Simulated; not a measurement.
The crystal is LiMgN (Pnma).

```
Li Mg N
1.0
     7.15860    0.00000    0.00000
     0.00000    3.50691    0.00000
     0.00000    0.00000    5.01424
Li Mg N
4 4 4
Cartesian
  0.6786 0.8767 2.6480
  2.9007 2.6302 0.1409
  4.2579 0.8767 4.8733
  6.4800 2.6302 2.3662
  1.0323 0.8767 0.1018
  2.5470 2.6302 2.6089
  4.6116 0.8767 2.4053
  6.1263 2.6302 4.9125
  2.7145 0.8767 1.3488
  0.8648 2.6302 3.8560
  6.2938 0.8767 1.1583
  4.4441 2.6302 3.6654
```

The cell and positions come from the Crystallography Open Database and are kept as given unless a step says otherwise. PAW set soft_2, made with PBE.

Gaps computed with an electronic-structure code without a self-energy: LDA 2.35 eV, HSE06 3.45 eV and PBE0 4.15 eV. The mean ε∞ by LDA perturbation theory is 5.04.

Q: What gap should G0W0 on LDA give (2×4×4 mesh, 690 empty bands, screening to 180 eV, default PAW files)?

About 3.55 eV: on its mesh the run moves the gap from 2.34 eV by +1.21 eV. Among the scalar-relativistic levels given, HSE06 is nearest (−0.10 eV). One-shot corrections scale roughly with one over ε∞, here 0.20. Bands and cutoff are finite, so the gap is not at the basis limit. The miss can reach some tenths of an eV and take either sign; the mesh is an error of its own. The 2×4×4 mesh is coarse for this cell (its supercell is 14 Å along the shortest edge). The RPA ε∞ on it, from the LDA start, is 4.83, 5.04 and 5.36; such meshes misread the long-range screening, most where the gap is narrow.

Measured cost of this study's runs, whether or not they are used above (LiMgN, 12 atoms), all on 1 × NVIDIA H100 80GB HBM3 (shared by up to 6 runs) with 3 threads of AMD EPYC 7R13 (Zen 3), shared host:

| run | level | k-mesh | cutoff | empty bands | screening cutoff | frequencies | runs | wall time |
| --- | --- | --- | --- | --- | --- | --- | --- | --- |
| SCF and bands | LDA | 4×6×6 | 420 eV | – | – | – | 1 | 7.9 s |
| G0W0 | LDA | 2×4×2 to 2×4×4 | 420 eV to 870 eV | 113 to 1023 | 54 eV to 234 eV | contour deformation; plasmon pole | 7 | 14 s to 2.6 min each |
| SCF and bands | HSE06 | 2×4×4 | 420 eV | – | – | – | 1 | 29 s |
| G0W0 | HSE06 | 2×4×4 | 420 eV | 690 | 180 eV | contour deformation | 1 | 2.3 min |
| SCF and optical response | LDA | 4×6×6 | 420 eV | – | – | – | 1 | 44 s |
| dielectric response | LDA | 4×6×4 | 420 eV | – | – | – | 1 | 38 s |
| G0W0 | Hartree-Fock | 2×4×2 | 420 eV | 285 | 100 eV | contour deformation | 1 | 60 s |
| SCF and bands | PBE0 | 2×4×4 | 420 eV | – | – | – | 1 | 30 s |
| G0W0 | PBE0 | 2×4×4 | 420 eV | 690 | 180 eV | contour deformation | 1 | 2.3 min |

[Paths, hosts, dates, memory and timing lines, banners, echoed tables and standing remarks are left out of the program output.]

[Logs are printed without paths, hosts, clocks, repeated set-up lines and the standing remarks that a program may print on its own settings, such as how far it seeks lower states.]

[Runs of the session that timed out or met a known fault of the program may be left out.]

[Cells called generated may have been cut or substituted from an entry of the Crystallography Open Database or the Materials Project.]

[Hosts, paths, dates, database ids (printed as entryN), source tags and the programs' standing remarks are cut or masked in the printed files.]
